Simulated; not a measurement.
## NaScSe2: optical spectrum from first principles: ground state and bands

DFT, PBE, plane-wave PAW, default files, scalar-relativistic, ground state.

First the ground state: is it a metal or has it a gap?

Contents of input.yaml:

```yaml
crystal:
  lattice:
    - [1.9595499654, 1.1313467, 6.90267]
    - [-1.9595499654, 1.1313467, 6.90267]
    - [0.0, -2.2626934, 6.90267]
  atoms:
    - { symbol: Se, position: [0.76042, 0.76042, 0.76042] }
    - { symbol: Se, position: [0.23958, 0.23958, 0.23958] }
    - { symbol: Sc, position: [0.5, 0.5, 0.5] }
    - { symbol: Na, position: [0.0, 0.0, 0.0] }
kpoints:
  mp_grid: { grid: [7, 7, 7] }
  band_path:
    path:
      - [[0.0, 0.0, 0.0], [0.5, 0.0, 0.0], [0.5, 0.18457544, -0.18457544]]
      - [[0.81542456, 0.5, 0.18457544], [0.5, 0.5, 0.5], [0.0, 0.0, 0.0], [0.34228772, 0.0, -0.34228772]]
      - [[0.65771228, 0.34228772, 0.0], [0.5, 0.5, 0.0], [0.65771228, 0.65771228, 0.18457544], [0.5, 0.5, 0.5]]
      - [[0.5, 0.0, 0.0], [0.81542456, 0.34228772, 0.34228772]]
    npoints: 6
scf:
  occupations: { method: fermi_dirac, width: 0.05 }
  n_extra_bands: 8
hamiltonian:
  xc: pbe
  pseudopotentials: { kind: paw }
output:
  forces: true
  stress: true
  populations: true
  write_bands: true
  write_density: true
  write_potential: true
  elf: true
  volumetric_format: npy
```

Launch:

```sh
> dft run input.yaml --threads 4 --pin off --max-ram 8192MiB --backend cpu --events-out ev --progress --plain --runs-dir out
```

Q: Predict the electronic bands.

The 52 valence electrons fill 26 bands exactly, which allows a gap.

Valence density in the ac plane of the conventional cell at fractional y = 0.000, with atoms of Se and Sc and Na within 0.2 Å of it. It is the smooth field of the valence electrons, not physical close to the nuclei.

ELF in the ac plane of the conventional cell at fractional y = 0.000, with atoms of Se and Sc and Na within 0.2 Å of it.

Read-outs, printed or worked out from the files:

* volume: 91.82 Å³
* gap on the path: 1.268 eV
* least direct gap on the path: 1.933 eV

The electronic bands at the labelled points (eV, zero at the Fermi level; v1 is the highest filled band, c1 the lowest empty one):

```csv
point,v4,v3,v2,v1,c1,c2,c3,c4
Γ,-2.38,-1.08,-0.64,-0.64,1.30,1.30,1.52,2.81
halfway,-2.89,-2.33,-1.40,-1.31,1.12,1.95,1.99,2.68
L,-2.86,-2.42,-2.36,-1.81,0.91,2.13,2.26,3.31
halfway,-3.07,-2.59,-2.43,-2.37,1.44,2.12,2.14,2.76
B1,-3.51,-2.82,-2.34,-2.21,1.59,1.96,2.12,2.96
jump to B,-3.51,-2.82,-2.34,-2.21,1.59,1.96,2.12,2.96
halfway,-2.61,-2.38,-1.93,-1.51,1.43,1.46,2.29,2.65
Z,-2.34,-2.34,-0.73,-0.73,1.30,1.30,1.68,3.42
halfway,-2.36,-1.83,-0.69,-0.69,1.30,1.30,1.65,3.37
Γ,-2.38,-1.08,-0.64,-0.64,1.30,1.30,1.52,2.81
halfway,-3.21,-2.47,-1.86,-1.46,1.47,1.79,2.16,2.52
X,-3.68,-2.81,-2.36,-2.24,1.61,2.02,2.09,2.91
jump to Q,-3.68,-2.81,-2.36,-2.24,1.61,2.02,2.09,2.91
halfway,-2.72,-2.59,-2.23,-2.08,1.09,2.07,2.16,3.08
F,-2.31,-2.29,-2.12,-1.90,0.63,2.13,2.27,3.50
halfway,-2.34,-2.29,-2.13,-1.90,0.65,2.13,2.26,3.49
P1,-2.43,-2.30,-2.16,-1.88,0.69,2.13,2.25,3.42
halfway,-2.52,-2.28,-1.65,-1.44,1.01,1.90,2.10,2.50
Z,-2.34,-2.34,-0.73,-0.73,1.30,1.30,1.68,3.42
jump to L,-2.86,-2.42,-2.36,-1.81,0.91,2.13,2.26,3.31
halfway,-2.70,-2.34,-2.33,-1.83,0.84,2.13,2.26,3.33
P,-2.43,-2.30,-2.16,-1.88,0.69,2.13,2.25,3.42
```

Ten steps, logarithmic in the rise over the least value, from '_' (0 e/Å³) to '@' (25 e/Å³), each cell a mean:
```
##++::________________..==**
__________..........________
________............________
____________......__________
--::::....__________....::--
@@%%++::..________..::--**@@
**==--....__________..::--++
____________________________
____________________________
__________........__________
....____..............____..
****==::____________..--++**
**++==....____..____..::==++
________..............______
____________......__________
____________________________
....______________________..
##**--::..__________..::==##
@@##==::..________..::--**%%
::......____________......::
__________........__________
________............________
____________......__________
%%**--________________..++##
```

Values, 24 rows by 14 columns, each cell a mean:
```
0.42 0.42 0.30 0.10 0.09 0.20 0.28 0.30 0.25 0.14 0.06 0.17 0.37 0.43
0.03 0.05 0.11 0.28 0.51 0.65 0.72 0.73 0.71 0.62 0.41 0.19 0.07 0.03
0.04 0.07 0.17 0.37 0.57 0.68 0.72 0.73 0.71 0.65 0.50 0.27 0.11 0.05
0.21 0.19 0.17 0.16 0.17 0.19 0.21 0.22 0.21 0.18 0.16 0.16 0.18 0.20
0.69 0.69 0.68 0.58 0.37 0.17 0.06 0.05 0.10 0.25 0.47 0.63 0.69 0.69
0.30 0.49 0.71 0.79 0.73 0.51 0.21 0.12 0.32 0.62 0.77 0.78 0.64 0.39
0.71 0.75 0.79 0.76 0.62 0.36 0.13 0.08 0.21 0.48 0.70 0.78 0.78 0.73
0.55 0.51 0.43 0.28 0.13 0.05 0.02 0.02 0.02 0.06 0.18 0.35 0.47 0.53
0.05 0.05 0.05 0.08 0.11 0.13 0.14 0.14 0.14 0.13 0.10 0.07 0.05 0.04
0.05 0.08 0.17 0.36 0.54 0.64 0.68 0.69 0.67 0.61 0.47 0.28 0.13 0.06
0.14 0.13 0.16 0.33 0.56 0.68 0.72 0.72 0.71 0.64 0.47 0.26 0.15 0.14
0.44 0.59 0.56 0.26 0.14 0.25 0.34 0.36 0.32 0.21 0.15 0.41 0.61 0.53
0.50 0.55 0.47 0.23 0.21 0.35 0.44 0.46 0.41 0.29 0.17 0.32 0.53 0.53
0.07 0.09 0.19 0.39 0.60 0.70 0.73 0.74 0.73 0.68 0.53 0.28 0.12 0.07
0.04 0.07 0.15 0.31 0.47 0.56 0.60 0.61 0.59 0.54 0.40 0.23 0.11 0.05
0.08 0.07 0.06 0.06 0.07 0.07 0.07 0.07 0.07 0.07 0.06 0.06 0.07 0.08
0.67 0.64 0.56 0.41 0.21 0.07 0.02 0.02 0.04 0.12 0.29 0.48 0.59 0.65
0.60 0.69 0.78 0.78 0.68 0.43 0.16 0.10 0.26 0.54 0.74 0.79 0.75 0.64
0.38 0.54 0.73 0.78 0.70 0.47 0.19 0.11 0.29 0.58 0.76 0.78 0.66 0.45
0.64 0.63 0.59 0.46 0.27 0.12 0.06 0.05 0.07 0.16 0.36 0.53 0.61 0.64
0.13 0.12 0.13 0.17 0.24 0.29 0.32 0.32 0.31 0.27 0.21 0.15 0.13 0.13
0.04 0.07 0.17 0.39 0.61 0.72 0.76 0.77 0.75 0.68 0.52 0.29 0.13 0.05
0.07 0.06 0.08 0.21 0.43 0.60 0.68 0.69 0.65 0.54 0.33 0.15 0.07 0.07
0.41 0.48 0.39 0.12 0.05 0.11 0.18 0.20 0.16 0.09 0.05 0.25 0.46 0.46
```

Wall times in the study that this comes from, which may hold more runs than are used here (PBE, NaScSe2, 4 atoms, k-mesh 7×7×7, cutoff 420 eV), all on 4 threads of Intel Xeon Platinum 8488C (Sapphire Rapids), shared host:

| run | dense mesh | wall time |
| --- | --- | --- |
| SCF and bands | – | 2.6 s |
| SCF and optical response | 8×8×8 | 68 s |
| dielectric response | – | 87 s |

[Logs are printed without paths, hosts, clocks, repeated set-up lines and the standing remarks that a program may print on its own settings, such as how far it seeks lower states.]

[Hosts, paths, dates, database ids (printed as entryN), source tags and the programs' standing remarks are cut or masked in the printed files.]
